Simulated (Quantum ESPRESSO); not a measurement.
System: GaSb, space group F-43m.

```cif
data_structure
_symmetry_space_group_name_H-M 'P 1'
_symmetry_Int_Tables_number 1
_cell_length_a 4.2761
_cell_length_b 4.2761
_cell_length_c 4.2761
_cell_angle_alpha 60.000
_cell_angle_beta 60.000
_cell_angle_gamma 60.000
_cell_volume 55.29
loop_
_atom_site_label
_atom_site_type_symbol
_atom_site_fract_x
_atom_site_fract_y
_atom_site_fract_z
_atom_site_occupancy
Ga1 Ga 0.00000 0.00000 0.00000 1
Sb2 Sb 0.25000 0.25000 0.25000 1
```

Method: DFT LDA, scalar-relativistic, plane waves, GBRV ultrasoft pseudopotentials (Quantum ESPRESSO 7.5). Settings: cutoff 50 Ry, 8×8×8 k-mesh, fixed occupations, response threshold 1.00e-18, field response on, q point (0, 0, 0).

The database entry behind the starting cell differs from later determinations by our own check (about 0.4 % long), so it need not match the best structure at ambient conditions.

Q: Predict the Born charge (rows field, columns displacement), before the sum rule.

Neutrality makes the Born charges add up to zero, which they do to 0.01 e. The most electronegative element, Sb, alone carries negative charge. Mean Born charge (rows field, columns displacement), before the sum rule: Ga1 1.67, Sb2 -1.68 e.

Born charge (rows field, columns displacement), before the sum rule (e), principal values of the symmetric part by kind of site:

```tsv
atom	atoms with these values	low	middle	high	mean
Ga1	1	1.67	1.67	1.67	1.67
Sb2	1	-1.68	-1.68	-1.68	-1.68
```

In full for Sb2:

```
-1.68  0.00  0.00
 0.00 -1.68  0.00
 0.00  0.00 -1.68
```

Measured cost of this study's runs, whether or not they are used above (LDA, GaSb, 2 atoms, k-mesh 8×8×8, cutoff 50 Ry), all on 4 MPI ranks of Arm Neoverse V2, shared host:

| program | run | wall time |
| --- | --- | --- |
| Quantum ESPRESSO's pw.x | SCF | 25 s |
| Quantum ESPRESSO's ph.x | phonons by linear response | 8.7 min |

Each time is that of one step. Some steps read the files of earlier runs, which need not all be listed here.

[Host names and launcher messages were left out of these logs when they were recorded.]

[Logs are printed without paths, hosts, clocks, repeated set-up lines and the standing remarks that a program may print on its own settings, such as how far it seeks lower states.]

[Hosts, paths, dates, database ids (printed as entryN), source tags and the programs' standing remarks are cut or masked in the printed files.]
